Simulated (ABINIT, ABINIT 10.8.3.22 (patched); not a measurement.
**TaAgO3 (Pm-3m): RPA correlation energy against the basis**

How does the RPA correlation energy of TaAgO3 (Pm-3m) approach its basis limit?

Calculated with ABINIT 10.8.3.22 (patched build); PBEsol and many-body steps on it, plane waves.

## (1) Starting point

It takes space group Pm-3m (No. 221, cubic). The conventional cell has a = 3.999 Å, b = 3.999 Å, c = 3.999 Å, α = 90.00°, β = 90.00°, γ = 90.00°. Nearest to Ta lie 6 O at 2.00 Å. Nearest to Ag lie 12 O at 2.83 Å. O has 2 Ta at 2.00 Å nearest. Farther neighbours and most contacts between anions are not listed.

Structure file:

```cif
data_structure
_symmetry_space_group_name_H-M 'P 1'
_symmetry_Int_Tables_number 1
_cell_length_a 3.9994
_cell_length_b 3.9994
_cell_length_c 3.9994
_cell_angle_alpha 90.000
_cell_angle_beta 90.000
_cell_angle_gamma 90.000
_cell_volume 63.97
loop_
_atom_site_label
_atom_site_type_symbol
_atom_site_fract_x
_atom_site_fract_y
_atom_site_fract_z
_atom_site_occupancy
Ta1 Ta 0.00000 0.00000 0.00000 1
Ag2 Ag 0.50000 0.50000 0.50000 1
O3 O 0.00000 0.00000 0.50000 1
O4 O 0.00000 0.50000 0.00000 1
O5 O 0.50000 0.00000 0.00000 1
```

The cell and positions are those that the Materials Project relaxed with its own functionals (PBE, PBE+U or r2SCAN), kept fixed. Spin-orbit coupling is left out unless a step names it.

## (2) Empty states on the mesh, 2×2×2 mesh, 235 bands

This step: ABINIT 10.8.3.22 (patched build); DFT, PBEsol, plane waves, norm-conserving pseudopotentials.

The sums over transitions need many empty states on a uniform mesh; this step solves for them.

File run.abi:

```
acell 3*1.0 Angstrom
rprim 
  3.999370000000 0.000000000000 0.000000000000
  0.000000000000 3.999370000000 0.000000000000
  0.000000000000 0.000000000000 3.999370000000
ntypat 3
znucl 73 47 8
natom 5
typat 1 2 3 3 3
xred 
  0.000000000000 0.000000000000 0.000000000000
  0.500000000000 0.500000000000 0.500000000000
  0.000000000000 0.000000000000 0.500000000000
  0.000000000000 0.500000000000 0.000000000000
  0.500000000000 0.000000000000 0.000000000000
pp_dirpath "pseudos"
pseudos "Ta.upf, Ag.upf, O.upf"
ecut 37
ngkpt 2 2 2
nshiftk 1
shiftk 0 0 0
kptopt 1
chksymbreak 0
iscf -2
irdden 1
istwfk *1
nband 235
nbdbuf 20
tolwfr 1e-09
nstep 60
prtvol 0
indata_prefix "in"
outdata_prefix "out"
tmpdata_prefix "tmp"
```

Command:

```bash
abinit run.abi > log
```

Numbers of over 12 decimals in the logs are rounded to 6 here.

Output:

```text
.Version 10.8.3.22 of ABINIT. v10.8.2 released Aug 2026.

 Symmetries : space group Pm -3 m (#221); Bravais cP (primitive cubic)
[... echo of the input left out ...]
== DATASET  1 ==================================================================
-   mpi_nproc: 1, omp_nthreads: -1 (-1 if OMP is not activated)

--- !DatasetInfo
iteration_state: {dtset: 1, }
dimensions: {natom: 5, nkpt: 4, mband: 235, nsppol: 1, nspinor: 1, nspden: 1, mpw: 4697, }
cutoff_energies: {ecut:  37.0, pawecutdg:  -1.0, }
electrons: {nelect:   5.00000000E+01, charge:   0.00000000E+00, occopt:   1.00000000E+00, tsmear:   1.00000000E-02, }

 Real(R)+Recip(G) space primitive vectors, cartesian coordinates (Bohr,Bohr^-1):
 R(1)=  7.5577140  0.0000000  0.0000000  G(1)=  0.1323151  0.0000000  0.0000000
 R(2)=  0.0000000  7.5577140  0.0000000  G(2)=  0.0000000  0.1323151  0.0000000
 R(3)=  0.0000000  0.0000000  7.5577140  G(3)=  0.0000000  0.0000000  0.1323151
 Unit cell volume ucvol=  4.3168937E+02 bohr^3
 Angles (23,13,12)=  9.00000000E+01  9.00000000E+01  9.00000000E+01 degrees

 getcut: wavevector=  0.0000  0.0000  0.0000  ngfft=  45  45  45
         ecut(hartree)=     37.000   => boxcut(ratio)=   2.12616

--- Pseudopotential description ------------------------------------------------
- Ta Generated using ONCVPSP code by D. R. Hamann
- 73.00000  13.00000  180301                  znucl, zion, pspdat
12 -116133 3 -1 1432                          pspcod,pspxc,lmax,lloc,mmax
     nproj     2     2     2     2
  pspatm : epsatm=   21.70780620
         --- l  ekb(1:nproj) -->
             0   11.480337    1.447149
             1    5.630373    0.817168
             2    1.844704    0.232364
[...]
pspatm: atomic psp has been read  and splines computed

- Ag Generated using ONCVPSP code by D. R. Hamann
- 47.00000  19.00000  180301                  znucl, zion, pspdat
12 -116133 2 -1 1538                          pspcod,pspxc,lmax,lloc,mmax
     nproj     2     2     2     0
  pspatm : epsatm=   27.64581140
         --- l  ekb(1:nproj) -->
[...]
pspatm: atomic psp has been read  and splines computed

- O Generated using ONCVPSP code by D. R. Hamann
-  8.00000   6.00000  180301                  znucl, zion, pspdat
12 -116133 2 -1 936                           pspcod,pspxc,lmax,lloc,mmax
     nproj     2     2     1     0
  pspatm : epsatm=    6.22910120
         --- l  ekb(1:nproj) -->
[...]
2   -1.335834
 pspatm: atomic psp has been read  and splines computed

--------------------------------------------------------------------------------

================================================================================
 prteigrs : about to open file out_EIG
 Non-SCF case, kpt    1 (  0.00000  0.00000  0.00000), residuals and eigenvalues=
  3.63E-10  2.22E-10  7.99E-11  3.36E-10  9.97E-10  8.74E-11  4.34E-10  6.31E-10
  1.01E-10  4.10E-11  8.89E-11  1.72E-10  2.57E-10  2.88E-10  4.79E-11  6.82E-10
  5.22E-11  5.91E-10  6.68E-10  2.46E-10  2.14E-10  5.36E-10  2.59E-10  4.60E-10
[...]
-3.0455E+00 -2.2732E+00 -1.7063E+00 -1.7063E+00 -1.7063E+00 -1.0413E+00
 -1.0413E+00 -1.0413E+00 -4.3258E-01 -4.0214E-01 -4.0214E-01  1.0850E-01
  1.0850E-01  1.0850E-01  1.6158E-01  1.6158E-01  1.6477E-01  1.6477E-01
[...]
4.4150E+00  4.4388E+00  4.4431E+00  4.4431E+00  4.4431E+00  4.4778E+00
  4.4778E+00  4.4778E+00  4.4909E+00  4.4909E+00  4.4909E+00  4.5577E+00
  4.5584E+00
 prteigrs : prtvol=0 or 1, do not print more k-points.

--- !ResultsGS
iteration_state: {dtset: 1, }
comment   : Summary of ground state results
lattice_vectors:
- [  7.5577140,   0.0000000,   0.0000000, ]
- [  0.0000000,   7.5577140,   0.0000000, ]
- [  0.0000000,   0.0000000,   7.5577140, ]
lattice_lengths: [   7.55771,    7.55771,    7.55771, ]
lattice_angles: [ 90.000,  90.000,  90.000, ] # degrees, (23, 13, 12)
lattice_volume:   4.3168937E+02
convergence: {deltae:  0.000E+00, res2:  0.000E+00, residm:  9.972E-10, diffor:  0.000E+00, }
etotal    :  -2.69555367E+02
entropy   :   0.00000000E+00
fermie    :   2.22611329E-01
cartesian_stress_tensor: null
pressure_GPa: null
xred      :
- [  0.0000E+00,   0.0000E+00,   0.0000E+00, Ta]
- [  5.0000E-01,   5.0000E-01,   5.0000E-01, Ag]
- [  0.0000E+00,   0.0000E+00,   5.0000E-01,  O]
- [  0.0000E+00,   5.0000E-01,   0.0000E+00,  O]
- [  5.0000E-01,   0.0000E+00,   0.0000E+00,  O]
cartesian_forces: null
force_length_stats: {min: null, max: null, mean: null, }

 Integrated electronic density in atomic spheres:
 ------------------------------------------------
 Atom  Sphere_radius  Integrated_density
[...]
================================================================================

 ----iterations are completed or convergence reached----

 Mean square residual over all n,k,spin=   37.564E-11; max=  99.723E-11
 reduced coordinates (array xred) for    5 atoms
[...]
0.500000000000      0.000000000000      0.000000000000

 cartesian coordinates (angstrom) at end:
    1      0.000000     0.000000     0.000000
    2      1.999685     1.999685     1.999685
    3      0.000000     0.000000     1.999685
    4      0.000000     1.999685     0.000000
    5      1.999685     0.000000     0.000000
 length scales=  1.889726125908  1.889726125908  1.889726125908 bohr
              =  1.000000000000  1.000000000000  1.000000000000 angstroms
 prteigrs : about to open file out_EIG
 Eigenvalues (hartree) for nkpt=   4  k points:
 kpt#   1, nband=235, wtk=  0.12500, kpt=  0.0000  0.0000  0.0000 (reduced coord)
[...]
4.33794    4.36314    4.39800    4.39800    4.39800    4.41502    4.41502    4.43875
   4.44311    4.44311    4.44311    4.47775    4.47775    4.47776    4.49086    4.49086
   4.49086    4.55767    4.55836
 prteigrs : prtvol=0 or 1, do not print more k-points.

== END DATASET(S) ==============================================================
================================================================================

 -outvars: echo values of variables after computation  --------
            nband         235
             nkpt           4
          spgroup         221
 [... the other variables as echoed above ...]

 Calculation completed.
```

It took 3.3 min on 1 MPI rank of Arm Neoverse V2, shared host; peak memory 0.14 GiB.

Numbers from this step:

- gap: 1.588 eV
- k of the valence top: 0.5, 0.5, 0
- k of the conduction bottom: 0, 0, 0
- least direct gap: 2.171 eV
- k points computed: 4
- lowest point of the top converged band, above the valence top: 109.1277 eV

On this mesh the gap is 1.588 eV.

The density comes from a self-consistent run that is not shown.

## (3) RPA energy: 2×2×2 mesh, 56 bands, screening to 43.5 eV

The RPA dielectric matrix is built and inverted for each q.

This step: RPA screening on PBEsol, plane waves, norm-conserving pseudopotentials.

Edit run.abi of step 2 so:

```diff
@@ -23,10 +23,15 @@
 chksymbreak 0
-iscf -2
-irdden 1
 istwfk *1
-nband 235
-nbdbuf 20
-tolwfr 1e-09
-nstep 60
-prtvol 0
+occopt 1
+irdwfk 1
+optdriver 3
+nband 56
+ecuteps 1.6
+inclvkb 2
+awtr 1
+symchi 1
+gwcalctyp 1
+nfreqre 0
+nfreqim 8
+gwrpacorr 1
 indata_prefix "in"
```

Command:

```bash
abinit run.abi > log
```

Output:

```text
.Version 10.8.3.22 of ABINIT. v10.8.2 released Aug 2026.

 Symmetries : space group Pm -3 m (#221); Bravais cP (primitive cubic)
[... echo of the input left out ...]
== DATASET  1 ==================================================================
-   mpi_nproc: 1, omp_nthreads: -1 (-1 if OMP is not activated)

--- !DatasetInfo
iteration_state: {dtset: 1, }
dimensions: {natom: 5, nkpt: 4, mband: 56, nsppol: 1, nspinor: 1, nspden: 1, mpw: 4697, }
cutoff_energies: {ecut:  37.0, pawecutdg:  -1.0, }
electrons: {nelect:   5.00000000E+01, charge:   0.00000000E+00, occopt:   1.00000000E+00, tsmear:   1.00000000E-02, }

 SCREENING: Calculation of the susceptibility and dielectric matrices

 Based on a program developped by R.W. Godby, V. Olevano, G. Onida, and L. Reining.
 Incorporated in ABINIT by V. Olevano, G.-M. Rignanese, and M. Torrent.
.Using double precision arithmetic ; gwpc =  8

[... cell and pseudopotentials left out ...]
--------------------------------------------------------------------------------

 ==== K-mesh for the wavefunctions ====
 Number of points in the irreducible wedge :     4
[... list of points left out ...]
 Together with 48 symmetry operations and time-reversal symmetry
 yields     8 points in the full Brillouin Zone.

 ==== Q-mesh for the screening function ====
 Number of points in the irreducible wedge :     4
[... list of points left out ...]
 Together with 48 symmetry operations and time-reversal symmetry
 yields     8 points in the full Brillouin Zone.

 setmesh: FFT mesh size selected  =    25x   25x   25
          total number of points  =        15625

 vcoul_init : cutoff-mode = AUXILIARY_FUNCTION
 q-points for optical limit:   1
     1)      0.000010    0.000020    0.000030

- screening: taking advantage of time-reversal symmetry
- Maximum band index for partially occupied states nbvw = 25
- Remaining bands to be divided among processors   nbcw = 31
- Number of bands treated by each node ~31

 Number of electrons calculated from density =   50.0000; Expected =   50.0000
 average of density, n =  0.115824
 r_s =    1.2726
 omega_plasma =   32.8288 [eV]

 calculating chi0 at frequencies [eV] :
  1    0.000000E+00    0.000000E+00
  2    0.000000E+00    1.343289E+03
  3    0.000000E+00    2.404413E+02
[...]
8    0.000000E+00    3.079585E+00
  9    0.000000E+00    5.512287E-01

--------------------------------------------------------------------------------
  q-point number  1        q = ( 0.000000, 0.000000, 0.000000) [r.l.u.]
--------------------------------------------------------------------------------
[... chi0 elements left out ...]
  [... further frequencies ...]

 For q-point:  0.000010 0.000020 0.000030
  dielectric constant =  11.8172
  dielectric constant without local fields =  12.1325

  Average fulfillment of the sum rule on Im[epsilon] for q-point    1 :     32.39  [%]
[... wings left out ...]
  q-point number  2        q = ( 0.500000, 0.000000, 0.000000) [r.l.u.]
--------------------------------------------------------------------------------
[... chi0 elements left out ...]
  [... further frequencies ...]

  Average fulfillment of the sum rule on Im[epsilon] for q-point    2 :     42.46  [%]

 [... 2 further q-points ...]
```

Run time: 15 s. Hardware: 1 MPI rank; peak memory 0.24 GiB.

Numbers from this step:

- ε∞ with local fields, on this mesh, along the program's q direction: 11.82
- the same without local fields: 12.13
- plasma frequency: 32.83 eV
- plane waves in the screening matrix: 33
- RPA correlation energy: -13.70 eV

Local fields lower ε∞ by 3 %. On a Γ-centred mesh this coarse the value itself is usually too large, while a short band sum pulls it down.

## (4) RPA energy: 2×2×2 mesh, 92 bands, screening to 70.7 eV

Edit run.abi of step 3 so:

```diff
@@ -27,4 +27,4 @@
 optdriver 3
-nband 56
-ecuteps 1.6
+nband 92
+ecuteps 2.6
 inclvkb 2
```

Command:

```bash
abinit run.abi > log
```

Output:

```text
.Version 10.8.3.22 of ABINIT. v10.8.2 released Aug 2026.

 Symmetries : space group Pm -3 m (#221); Bravais cP (primitive cubic)
[... echo of the input left out ...]
== DATASET  1 ==================================================================
-   mpi_nproc: 1, omp_nthreads: -1 (-1 if OMP is not activated)

--- !DatasetInfo
iteration_state: {dtset: 1, }
dimensions: {natom: 5, nkpt: 4, mband: 92, nsppol: 1, nspinor: 1, nspden: 1, mpw: 4697, }
cutoff_energies: {ecut:  37.0, pawecutdg:  -1.0, }
electrons: {nelect:   5.00000000E+01, charge:   0.00000000E+00, occopt:   1.00000000E+00, tsmear:   1.00000000E-02, }

 SCREENING: Calculation of the susceptibility and dielectric matrices

 Based on a program developped by R.W. Godby, V. Olevano, G. Onida, and L. Reining.
 Incorporated in ABINIT by V. Olevano, G.-M. Rignanese, and M. Torrent.
.Using double precision arithmetic ; gwpc =  8

[... cell and pseudopotentials left out ...]
--------------------------------------------------------------------------------

 ==== K-mesh for the wavefunctions ====
 Number of points in the irreducible wedge :     4
[...]
- Number of bands treated by each node ~67

 Number of electrons calculated from density =   50.0000; Expected =   50.0000
 average of density, n =  0.115824
 r_s =    1.2726
 omega_plasma =   32.8288 [eV]

 calculating chi0 at frequencies [eV] :
  1    0.000000E+00    0.000000E+00
  2    0.000000E+00    1.343289E+03
  3    0.000000E+00    2.404413E+02
[...]
8    0.000000E+00    3.079585E+00
  9    0.000000E+00    5.512287E-01

--------------------------------------------------------------------------------
  q-point number  1        q = ( 0.000000, 0.000000, 0.000000) [r.l.u.]
--------------------------------------------------------------------------------
[... chi0 elements left out ...]
  [... further frequencies ...]

 For q-point:  0.000010 0.000020 0.000030
  dielectric constant =  11.8462
  dielectric constant without local fields =  12.2404

  Average fulfillment of the sum rule on Im[epsilon] for q-point    1 :     52.65  [%]
[... wings left out ...]
  q-point number  2        q = ( 0.500000, 0.000000, 0.000000) [r.l.u.]
--------------------------------------------------------------------------------
[... chi0 elements left out ...]
  [... further frequencies ...]

  Average fulfillment of the sum rule on Im[epsilon] for q-point    2 :     61.61  [%]

 [... 2 further q-points ...]
```

Elapsed: 32 s, on 1 MPI rank; peak memory 0.27 GiB.

This step gave:

```yaml
eps_infinity_with_local_fields_on_this_mesh_along_the_program_s_q_direction: 11.85
the_same_without_local_fields: 12.24
plasma_frequency: 32.83 eV
plane_waves_in_the_screening_matrix: 81
rpa_correlation_energy: -27.10 eV
```

[end of part 1 of 2]

[Paths, hosts, dates, memory and timing lines, banners, echoed tables and standing remarks are left out of the program output.]

[Logs are printed without paths, hosts, clocks, repeated set-up lines and the standing remarks that a program may print on its own settings, such as how far it seeks lower states.]

[Runs of the session that timed out or met a known fault of the program may be left out.]

[Hosts, paths, dates, database ids (printed as entryN), source tags and the programs' standing remarks are cut or masked in the printed files.]

[G0W0 gaps are taken among the corrected bands and points alone; a level outside them can change the order at an edge.]

[Where the unnamed code stands beside ABINIT at settings called matched, ABINIT's density can come from a denser mesh and the files from another edition; pairs whose starting gaps differed by over 0.03 eV were left out, so agreement reads better than it is.]
